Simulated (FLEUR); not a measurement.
# HfCo: which magnetic order is lowest

Wanted: the moments of HfCo and the energy of each order that was tried.

Program: FLEUR MaX-R8.1. Level of theory: PW91; all-electron FLAPW, Dirac cores, scalar-relativistic bands. Results are calculated unless marked as measured.

## 1. The structure

The structure is cubic, space group Pm-3m (No. 221). Conventional cell: a = 3.164 Å, b = 3.164 Å, c = 3.164 Å, α = 90.00°, β = 90.00°, γ = 90.00°. Nearest to Hf lie 8 Co at 2.74 Å. Nearest to Co lie 8 Hf at 2.74 Å. Farther neighbours are not listed.

Coordinates:

```cif
data_structure
_symmetry_space_group_name_H-M 'P 1'
_symmetry_Int_Tables_number 1
_cell_length_a 3.1640
_cell_length_b 3.1640
_cell_length_c 3.1640
_cell_angle_alpha 90.000
_cell_angle_beta 90.000
_cell_angle_gamma 90.000
_cell_volume 31.67
loop_
_atom_site_label
_atom_site_type_symbol
_atom_site_fract_x
_atom_site_fract_y
_atom_site_fract_z
_atom_site_occupancy
Hf1 Hf 0.50000 0.50000 0.50000 1
Co2 Co 0.00000 0.00000 0.00000 1
```

## 2. Run 1 (ferro +)

The parallel start is the test of whether parallel moments hold.

inpgen writes inp.xml from crystal.txt; cutoffs, mixing, functional, smearing and local orbitals are then set in the file. The k list default-1 (kpts.xml, not shown) is a Γ-centred 8×8×8 mesh; where the ranks do not divide the number of points, some are split in two of half the weight.

inp.xml reads:

```
<?xml version="1.0" encoding="UTF-8" standalone="no"?>
<fleurInput fleurInputVersion="0.39">
   <comment>
      HfCo
   </comment>
   <calculationSetup>
      <cutoffs Kmax="3.6" Gmax="10.8" GmaxXC="10.8" numbands="0"/>
      <scfLoop itmax="90" minDistance="0.00002" maxIterBroyd="15" imix="Anderson" alpha="0.05" precondParam="0.5" spinf="2.0" sdNocoIR="T"/>
      <coreElectrons ctail="T" frcor="F" kcrel="0" coretail_lmax="0"/>
      <xcFunctional name="pw91" relativisticCorrections="F"/>
      <magnetism jspins="2"/>
      <soc l_soc="F" theta="0.0" phi="0.0" spav="F"/>
      <expertModes spex="0" secvar="F"/>
      <geometryOptimization l_f="F" forcealpha="1.0" forcemix="BFGS" epsdisp="0.00001" epsforce="0.00001"/>
      <ldaU l_linMix="F" mixParam="0.05" spinf="1.0"/>
   </calculationSetup>
   <cell>
      <bzIntegration valenceElectrons="43.0" mode="hist" fermiSmearingEnergy="0.00110248">
         <kPointListSelection listName="default-1"/>
         <xi:include xmlns:xi="http://www.w3.org/2001/XInclude" href="kpts.xml"> </xi:include>
      </bzIntegration>
      <xi:include xmlns:xi="http://www.w3.org/2001/XInclude" href="sym.xml"> </xi:include>
      <bulkLattice scale="1.0">
         <bravaisMatrix>
            <row-1>    5.9790934582343995     0.0000000000000000     0.0000000000000000</row-1>
            <row-2>    0.0000000000000000     5.9790934582343995     0.0000000000000000</row-2>
            <row-3>    0.0000000000000000     0.0000000000000000     5.9790934582343995</row-3>
         </bravaisMatrix>
      </bulkLattice>
   </cell>
   <atomSpecies>
      <species name="Hafnium (Hf)" element="Hf" atomicNumber="72">
         <mtSphere radius="2.52" gridPoints="833" logIncrement="0.016"/>
         <atomicCutoffs lmax="10" lnonsphr="8"/>
         <electronConfig flipSpins="F">
            <coreConfig>(1s1/2) (2s1/2) (2p1/2) (2p3/2) (3s1/2) (3p1/2) (3p3/2) (4s1/2) (3d3/2) (3d5/2) (4p1/2) (4p3/2) (4d3/2) (4d5/2)</coreConfig>
            <valenceConfig>(5s1/2) (5p1/2) (5p3/2) (6s1/2) (4f5/2) (4f7/2) (5d3/2) (5d5/2)</valenceConfig>
            <stateOccupation state="(5d3/2)" spinUp="0.400000" spinDown="0.400000"/>
            <stateOccupation state="(5d5/2)" spinUp="0.600000" spinDown="0.600000"/>
         </electronConfig>
         <energyParameters s="6" p="6" d="5" f="5"/>
         <lo type="SCLO" l="0" n="5" eDeriv="0"/>
         <lo type="SCLO" l="1" n="5" eDeriv="0"/>
         <lo type="SCLO" l="3" n="4" eDeriv="0"/>
      </species>
      <species name="Cobalt (Co2.000" element="Co" atomicNumber="27">
         <mtSphere radius="2.52" gridPoints="833" logIncrement="0.015"/>
         <atomicCutoffs lmax="10" lnonsphr="8"/>
         <electronConfig flipSpins="F">
            <coreConfig>(1s1/2) (2s1/2) (2p1/2) (2p3/2)</coreConfig>
            <valenceConfig>(3s1/2) (3p1/2) (3p3/2) (4s1/2) (3d3/2) (3d5/2)</valenceConfig>
            <stateOccupation state="(3d3/2)" spinUp="1.5" spinDown="1.3"/>
            <stateOccupation state="(3d5/2)" spinUp="3.0" spinDown="1.2"/>
         </electronConfig>
         <energyParameters s="4" p="4" d="3" f="4"/>
         <lo type="SCLO" l="0" n="3" eDeriv="0"/>
         <lo type="SCLO" l="1" n="3" eDeriv="0"/>
      </species>
   </atomSpecies>
   <atomGroups>
      <atomGroup species="Hafnium (Hf)">
         <relPos label="                   1">1.000/2.000 1.000/2.000 1.000/2.000</relPos>
         <force calculate="T" relaxXYZ="TTT"/>
      </atomGroup>
      <atomGroup species="Cobalt (Co2.000">
         <relPos label="                   2">.0000000000 .0000000000 .0000000000</relPos>
         <force calculate="T" relaxXYZ="TTT"/>
      </atomGroup>
   </atomGroups>
   <output dos="F" band="F" slice="F">
      <bandDOS minEnergy="-.5*Htr" maxEnergy="0.5*Htr" sigma="0.015" storeEVData="T"/>
      <plotting iplot="0" polar="F">
         <plot TwoD="T" vec1="  1.0  0.0  0.0" vec2="  0.0  1.0  0.0" vec3="  0.0  0.0  1.0" zero="  0.0  0.0  0.0" file="plot"/>
      </plotting>
      <moessbauerParams electricFieldGradient="F" isomerShift="F" coreHyperfine="F" valenceHyperfine="F"/>
   </output>
</fleurInput>
```

crystal.txt reads:

```
HfCo
&input film=F cartesian=F /
3.16400000000  0.00000000000  0.00000000000
0.00000000000  3.16400000000  0.00000000000
0.00000000000  0.00000000000  3.16400000000
1.8897261246
1.0 1.0 1.0

2
72 0.50000000000  0.50000000000  0.50000000000
27 0.00000000000  0.00000000000  0.00000000000 : 2.000

&kpt div1=8 div2=8 div3=8 gamma=T /
```

Run with:

```bash
$ OMP_NUM_THREADS=1 inpgen -f crystal.txt > inpgen.log  # inp.xml is then edited as shown
$ OMP_NUM_THREADS=1 mpirun -n 4 fleur_MPI > fleur.log
```

Output:

```text
Welcome to FLEUR        (www.flapw.de)
      MaX-Release 8.1          (www.max-centre.eu)

 ========== k-point set info ==========
 Selected k-point list: default-1
 k-point list type: mesh
 0 x 0 x 0
 Number of k points: 36

 ------------Calculation Setup---------------------------
 Number of MPI-tasks      :            4
 Number of PE/node        :            4
 Number of OMP-threads    :            1
 k-points in parallel     :            4
 pe's per k-point         :            1
 No of k-point loops      :            9
 Eigenvalue solver        :       lapack
 Number of basis functions:          217
 Approximate size of matrices (H+S) per k-point:         0.001 GB
 --------------------------------------------------------
 Iteration:     1   Distance:      29.66908171 me/bohr^3
 Iteration:     2   Distance:      22.56250828 me/bohr^3
 Iteration:     3   Distance:      17.23762707 me/bohr^3
 Iteration:     4   Distance:      14.52147909 me/bohr^3
 Iteration:     5   Distance:       6.16753491 me/bohr^3
 Iteration:     6   Distance:       7.10207444 me/bohr^3
 Iteration:     7   Distance:       4.31649633 me/bohr^3
 Iteration:     8   Distance:       3.21187895 me/bohr^3
 Iteration:     9   Distance:       0.58870790 me/bohr^3
 Iteration:    10   Distance:       0.84929889 me/bohr^3
 Iteration:    11   Distance:       0.37007978 me/bohr^3
 Iteration:    12   Distance:       0.19581797 me/bohr^3
 Iteration:    13   Distance:       0.12320534 me/bohr^3
 Iteration:    14   Distance:       0.13273816 me/bohr^3
 Iteration:    15   Distance:       0.06487018 me/bohr^3
 Iteration:    16   Distance:       0.05963221 me/bohr^3
 Iteration:    17   Distance:       0.04823730 me/bohr^3
 Iteration:    18   Distance:       0.00905007 me/bohr^3
 Iteration:    19   Distance:       0.00664701 me/bohr^3
 Iteration:    20   Distance:       0.00832721 me/bohr^3
 Iteration:    21   Distance:       0.00438740 me/bohr^3
 Iteration:    22   Distance:       0.00101301 me/bohr^3
 Iteration:    23   Distance:       0.00104823 me/bohr^3
 Iteration:    24   Distance:       0.00011563 me/bohr^3
 Iteration:    25   Distance:       0.00007867 me/bohr^3
 Iteration:    26   Distance:       0.00003370 me/bohr^3
 Iteration:    27   Distance:       0.00000852 me/bohr^3

 ********************************************************************
 Run finished successfully
 Stop message:
   all done
 ********************************************************************

--- out.xml (last complete iteration) ---
<iteration numberForCurrentRun="   27" overallNumber="   27">
         [... left out ...]
         <bandgap value="0.0397482282" units="eV"/>
         <sumValenceSingleParticleEnergies value="-20.8575607501" units="Htr"/>
         <FermiEnergy value="0.4091338493" units="Htr"/>
         <valenceDensity>
            <mtCharges spin="1">
               <mtCharge atomType="1" total="11.8570787" s="1.1546763" p="3.0460688" d="0.6561258" f="6.9963287"/>
               <mtCharge atomType="2" total="8.8707174" s="1.3299137" p="3.2694186" d="4.2577357" f="0.0099604"/>
            </mtCharges>
            <mtCharges spin="2">
               <mtCharge atomType="1" total="11.9170897" s="1.1544445" p="3.0575750" d="0.7044809" f="6.9973028"/>
               <mtCharge atomType="2" total="7.8155734" s="1.2859788" p="3.2672645" d="3.2477637" f="0.0108337"/>
            </mtCharges>
            <spinDependentCharge spin="1" total="21.9610464" interstitial="1.2332504" mtSpheres="20.7277961"/>
            <spinDependentCharge spin="2" total="21.0389536" interstitial="1.3062905" mtSpheres="19.7326630"/>
            <totalCharge value="43.0000000000"/>
         </valenceDensity>
         [... left out ...]
         <allElectronCharges>
            <spinDependentCharge spin="1" total="49.9610464" interstitial="1.2332518" mtSpheres="48.7277947"/>
            <spinDependentCharge spin="2" total="49.0389536" interstitial="1.3062919" mtSpheres="47.7326616"/>
            <totalCharge value="98.9999999942"/>
         </allElectronCharges>
         <magneticMomentsInMTSpheres units="muBohr">
            <globalMagMoment atomType="1" vec="0.00000   0.00000  -0.06001"/>
            <localMagMoment atomType="1" vec="0.00000   0.00000  -0.06001"/>
            <globalMagMoment atomType="2" vec="0.00000   0.00000   1.05514"/>
            <localMagMoment atomType="2" vec="0.00000   0.00000   1.05514"/>
         </magneticMomentsInMTSpheres>
         <moessbauerParams unitsHFF="kG" unitsIS="e/bohr^3" unitsEFG="Htr/bohr^2">
         </moessbauerParams>
         <totalEnergy value="   -16493.2740830234" units="Htr">
            <sumOfEigenvalues value="   -10029.0551521909">
               <coreElectrons value="-10008.1975914408"/>
               <valenceElectrons value="-20.8575607501"/>
            </sumOfEigenvalues>
            <densityCoulombPotentialIntegral value="-27850.8086444810"/>
            <densityEffectivePotentialIntegral value="-28335.9483299352"/>
            <chargeDenXCDenIntegral value="-371.6210815528"/>
            <FockExchangeEnergyValence value="0.0000000000"/>
            <FockExchangeEnergyCore value="0.0000000000"/>
            <atomTypeDependentContributions atomType="1">
               <electronNucleiInteractionDifferentMTs value="18781.2014886149"/>
               <MadelungTerm value="-42.4600062707"/>
            </atomTypeDependentContributions>
            <atomTypeDependentContributions atomType="2">
               <electronNucleiInteractionDifferentMTs value="1672.3097928326"/>
               <MadelungTerm value="-7.1705692562"/>
            </atomTypeDependentContributions>
            <tkbTimesEntropy value="0.0001235313"/>
            <freeEnergy value="-16493.2742065548"/>
            <extrapolationTo0K value="-16493.2741447891"/>
         </totalEnergy>
         <densityConvergence units="me/bohr^3">
            <chargeDensity spin="1" distance="0.0000023227"/>
            <chargeDensity spin="2" distance="0.0000070969"/>
            <overallChargeDensity distance="0.0000062384"/>
            <spinDensity distance="0.0000085207"/>
         </densityConvergence>
      </iteration>
```

Elapsed: 19 s, on 4 MPI ranks of Arm Neoverse V2, shared host; peak memory 0.24 GiB.

This step gave:

```yaml
free_energy: -448804.8549 eV
program_s_band_gap_on_this_mesh_in_a_metal_only_a_level_spacing: 0.03975 eV
magnetization: 0.9221 μB
final_state: ferromagnetic, with opposed induced moments
largest_moment: 1.055 μB
```

After 27 cycles the largest moment stands at 1.06 μB.

## 3. Start 2: antiferro q=(0,1/2,1/2) +-

Reversing part of the moments tests the sign of the couplings between them.

This order needs a doubled cell of 4 atoms. The mesh is halved along the doubled vector, so that both cells sample the same points. The k list default-1 (kpts.xml, not shown) is a Γ-centred 8×4×8 mesh.

Changes to inp.xml since step 2:

```diff
@@ -17,3 +17,3 @@
    <cell>
-      <bzIntegration valenceElectrons="43.0" mode="hist" fermiSmearingEnergy="0.00110248">
+      <bzIntegration valenceElectrons="86.0" mode="hist" fermiSmearingEnergy="0.00110248">
          <kPointListSelection listName="default-1"/>
@@ -25,4 +25,4 @@
             <row-1>    5.9790934582343995     0.0000000000000000     0.0000000000000000</row-1>
-            <row-2>    0.0000000000000000     5.9790934582343995     0.0000000000000000</row-2>
-            <row-3>    0.0000000000000000     0.0000000000000000     5.9790934582343995</row-3>
+            <row-2>    0.0000000000000000    11.9581869164687991     0.0000000000000000</row-2>
+            <row-3>    0.0000000000000000     5.9790934582343995     5.9790934582343995</row-3>
          </bravaisMatrix>
@@ -58,2 +58,15 @@
       </species>
+      <species name="Cobalt (Co-2.000" element="Co" atomicNumber="27">
+         <mtSphere radius="2.52" gridPoints="833" logIncrement="0.015"/>
+         <atomicCutoffs lmax="10" lnonsphr="8"/>
+         <electronConfig flipSpins="F">
+            <coreConfig>(1s1/2) (2s1/2) (2p1/2) (2p3/2)</coreConfig>
+            <valenceConfig>(3s1/2) (3p1/2) (3p3/2) (4s1/2) (3d3/2) (3d5/2)</valenceConfig>
+            <stateOccupation state="(3d3/2)" spinUp="1.3" spinDown="1.5"/>
+            <stateOccupation state="(3d5/2)" spinUp="1.2" spinDown="3.0"/>
+         </electronConfig>
+         <energyParameters s="4" p="4" d="3" f="4"/>
+         <lo type="SCLO" l="0" n="3" eDeriv="0"/>
+         <lo type="SCLO" l="1" n="3" eDeriv="0"/>
+      </species>
    </atomSpecies>
@@ -61,3 +74,4 @@
       <atomGroup species="Hafnium (Hf)">
-         <relPos label="                   1">1.000/2.000 1.000/2.000 1.000/2.000</relPos>
+         <relPos label="                   1">1.000/2.000 .0000000000 1.000/2.000</relPos>
+         <relPos label="                   2">1.000/2.000 1.000/2.000 1.000/2.000</relPos>
          <force calculate="T" relaxXYZ="TTT"/>
@@ -65,3 +79,7 @@
       <atomGroup species="Cobalt (Co2.000">
-         <relPos label="                   2">.0000000000 .0000000000 .0000000000</relPos>
+         <relPos label="                   3">.0000000000 .0000000000 .0000000000</relPos>
+         <force calculate="T" relaxXYZ="TTT"/>
+      </atomGroup>
+      <atomGroup species="Cobalt (Co-2.000">
+         <relPos label="                   4">.0000000000 1.000/2.000 .0000000000</relPos>
          <force calculate="T" relaxXYZ="TTT"/>
```

crystal.txt reads:

```
HfCo
&input film=F cartesian=F /
3.16400000000  0.00000000000  0.00000000000
0.00000000000  6.32800000000  0.00000000000
0.00000000000  3.16400000000  3.16400000000
1.8897261246
1.0 1.0 1.0

4
72 0.50000000000  0.00000000000  0.50000000000
72 0.50000000000  0.50000000000  0.50000000000
27 0.00000000000  0.00000000000  0.00000000000 : 2.000
27 0.00000000000  0.50000000000  0.00000000000 : -2.000

&kpt div1=8 div2=4 div3=8 gamma=T /
```

Output:

```text
[banner, memory and clock lines left out]
Welcome to FLEUR        (www.flapw.de)
      MaX-Release 8.1          (www.max-centre.eu)

 ========== k-point set info ==========
 Selected k-point list: default-1
 k-point list type: mesh
 0 x 0 x 0
 Number of k points: 68

 [... set-up left out ...]
 Iteration:     1   Distance:      29.79045835 me/bohr^3
 Iteration:     2   Distance:      24.34129299 me/bohr^3
 Iteration:     3   Distance:      16.64777400 me/bohr^3
 Iteration:     4   Distance:      26.62738208 me/bohr^3
 Iteration:     5   Distance:       7.87684168 me/bohr^3
 Iteration:     6   Distance:       6.12158518 me/bohr^3
 Iteration:     7   Distance:      13.30417903 me/bohr^3
 Iteration:     8   Distance:      11.32299069 me/bohr^3
[... lines left out ...]
[... 62 iterations left out ...]
[... lines left out ...]
 Iteration:    77   Distance:       0.01606734 me/bohr^3
 Iteration:    78   Distance:       0.01505056 me/bohr^3
 Iteration:    79   Distance:       0.02233563 me/bohr^3
 Iteration:    80   Distance:       0.02212883 me/bohr^3
 Iteration:    81   Distance:       0.02192462 me/bohr^3
 Iteration:    82   Distance:       0.02206941 me/bohr^3

--- out.xml (last complete iteration) ---
<iteration numberForCurrentRun="   82" overallNumber="   82">
         [... left out ...]
         <bandgap value="0.0000004934" units="eV"/>
         <sumValenceSingleParticleEnergies value="-41.6144688883" units="Htr"/>
         <FermiEnergy value="0.4096778462" units="Htr"/>
         [... left out ...]
         <magneticMomentsInMTSpheres units="muBohr">
            <globalMagMoment atomType="1" vec="0.00000   0.00000   0.00003"/>
            <globalMagMoment atomType="2" vec="0.00000   0.00000   0.05087"/>
            <globalMagMoment atomType="3" vec="0.00000   0.00000  -0.04995"/>
         </magneticMomentsInMTSpheres>
         [... left out ...]
         <totalEnergy value="   -32986.5449941916" units="Htr">
            <sumOfEigenvalues value="   -20058.1795887374">
               <coreElectrons value="-20016.5651198491"/>
               <valenceElectrons value="-41.6144688883"/>
            </sumOfEigenvalues>
         [... left out ...]
            <freeEnergy value="-32986.5456367165"/>
            <extrapolationTo0K value="-32986.5453154540"/>
         </totalEnergy>
         <densityConvergence units="me/bohr^3">
            <chargeDensity spin="1" distance="0.0116449449"/>
            <chargeDensity spin="2" distance="0.0135274532"/>
            <overallChargeDensity distance="0.0122529467"/>
            <spinDensity distance="0.0220694078"/>
         </densityConvergence>
      </iteration>
```

Run time: 5.5 min. Hardware: 4 MPI ranks; peak memory 0.41 GiB.

The run was cut off at its time limit.

After 82 cycles the density distance stands at 0.022 me/bohr³, above the threshold of 2e-05.

[end of part 1 of 3]

[Logs and program files are shortened in this print: banners, set-up blocks, solver, clock and traceback lines can be left out without a mark of their own.]

[Logs are printed without paths, hosts, clocks, repeated set-up lines and the standing remarks that a program may print on its own settings, such as how far it seeks lower states.]

[Hosts, paths, dates, database ids (printed as entryN), source tags and the programs' standing remarks are cut or masked in the printed files.]

[Where a cell is said to come from a database of computed structures, the database is the Materials Project.]
